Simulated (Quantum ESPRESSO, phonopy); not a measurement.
# BAs: gap against volume, fitted and tested on a withheld row

System: BAs, 1 B and 1 As in the cell, space group F-43m. From the study “BAs (F-43m): a volume series of phonon spectra”.

Method: DFT LDA, scalar-relativistic, plane waves, GBRV ultrasoft pseudopotentials (Quantum ESPRESSO 7.5). Settings shared by all rows: cutoff 40 Ry. The supercell is 8.4 Å across at its narrowest and was not tested against a larger one: only its own wavevectors are exact, and acoustic branches between them, with the entropy at low temperature, can be off.

Results; the value marked ? is withheld:

| volume (Å³/atom) | gap (eV) |
| --- | --- |
| 12.979 | 1.079 |
| 13.18 | 1.094 |
| 13.38 | 1.108 |
| 13.581 | 1.122 |
| 13.782 | ? |
| 14.049 | 1.153 |

What gap should the row at volume = 13.782 Å³/atom hold? Fit a suitable law to the other rows.

**Law.** While the same band edges bound the gap, it moves smoothly with the deformation; a parabola in u = ln(V/13.581) holds the slope and its change. In symbols, E_g = c0 + c1 u + c2 u², with gap in eV.

**Fit.** Least squares on 5 rows gives c0 = 1.12202, c1 = 0.92817 and c2 = -0.4218.

| volume (Å³/atom) | u | computed | fit | computed − fit |
| --- | --- | --- | --- | --- |
| 12.979 | -0.045339 | 1.079 | 1.0791 | -0.0001 |
| 13.18 | -0.029971 | 1.094 | 1.0938 | 0.0002 |
| 13.38 | -0.014911 | 1.108 | 1.1081 | -0.0001 |
| 13.581 | 0 | 1.122 | 1.1220 | 0.0000 |
| 14.049 | 0.033879 | 1.153 | 1.1530 | 0.0000 |

The slope at u = 0 is 0.928 eV per unit of ln V, the volume deformation potential of the gap.

**Prediction.** At volume = 13.782 Å³/atom, u = 0.014692, so the law predicts 1.1356 eV. The computed value is 1.135 eV, within one unit of its last digit of the prediction. The row lies between fitted rows, so this is an interpolation. The miss is of the size of the rounding of the printed values.

Wall times in the study that this comes from, which may hold more runs than are used here (LDA, BAs, cutoff 40 Ry), on shared hosts:

| program | run | atoms | k-mesh | supercell | hardware | runs | wall time |
| --- | --- | --- | --- | --- | --- | --- | --- |
| Quantum ESPRESSO's pw.x | SCF | 2 | 6×6×6 | – | 8 MPI ranks of Arm Neoverse V2 | 1 | 1.1 s |
| Quantum ESPRESSO's pw.x | cell relaxation | 2 | 10×10×10 | – | 8 MPI ranks of Arm Neoverse V2 | 1 | 4.2 s |
| Quantum ESPRESSO's pw.x | SCF | 2 | 12×12×12 | – | 8 MPI ranks of Arm Neoverse V2 | 6 | 1.8 to 1.9 s each |
| Quantum ESPRESSO's ph.x | phonons by linear response | 2 | 12×12×12 | – | 8 MPI ranks of Arm Neoverse V2 | 6 | 13 to 14 s each |
| Quantum ESPRESSO's pw.x | SCF | 54 in the unit cell | 3×3×3 | 3×3×3 | 4 MPI ranks of Arm Neoverse V2 | 7 | 11 to 12 min each |

Each time is that of one step. Some steps read the files of earlier runs, which need not all be listed here.

[Hosts, paths, dates, database ids (printed as entryN), source tags and the programs' standing remarks are cut or masked in the printed files.]

[A step with changed settings may run another functional than the one named; its input shows which.]
